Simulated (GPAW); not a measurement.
MgS (F-43m), treated twice.

```
Mg S
1.0
     0.00000    2.83312    2.83312
     2.83312    0.00000    2.83312
     2.83312    2.83312    0.00000
Mg S
1 1
Cartesian
  0.0000 0.0000 0.0000
  4.2497 4.2497 4.2497
```

The cell and positions are those that the Materials Project relaxed with its own functionals (PBE, PBE+U or r2SCAN), kept fixed. This is not the form that MgS usually takes at ambient conditions.

The first (GPAW, G0W0 on LDA, PAW, 4×4×4 mesh, 189 bands, screening to 150 eV, Godby-Needs plasmon pole) moved the gap on the mesh from 3.18 eV to 4.92 eV.

**Question.** What gap does the second give (GPAW, one-shot PBE0 on LDA, PAW, 4×4×4 mesh, static)?

5.19 eV, that is +0.27 eV from the first. A hybrid holds a fixed share of exchange, and no screening is computed.

The 4×4×4 mesh is coarse for this cell, which bears on the long-range parts of exchange and screening.

Measured cost of this study's runs, whether or not they are used above (GPAW, MgS, 2 atoms, cutoff 450 eV), all on 4 MPI ranks of Arm Neoverse V2, shared host:

| run | level | k-mesh | bands | screening cutoff | frequencies | wall time |
| --- | --- | --- | --- | --- | --- | --- |
| SCF | LDA | 8×8×8 | – | – | – | 3.4 s |
| states at fixed density | LDA | 4×4×4 | 418 | – | – | 4.8 s |
| G0W0 | LDA | 4×4×4 | 189 | 150 eV | plasmon pole | 23 s |
| hybrid levels | PBE0 on LDA | 4×4×4 | – | – | – | 2.3 s |

Each time is that of one step. Some steps read the files of earlier runs, which need not all be listed here.

[Paths, hosts, dates, memory and timing lines, banners, echoed tables and standing remarks are left out of the program output.]

[Logs are printed without paths, hosts, clocks, repeated set-up lines and the standing remarks that a program may print on its own settings, such as how far it seeks lower states.]

[Runs of the session that timed out or met a known fault of the program may be left out.]

[Hosts, paths, dates, database ids (printed as entryN), source tags and the programs' standing remarks are cut or masked in the printed files.]
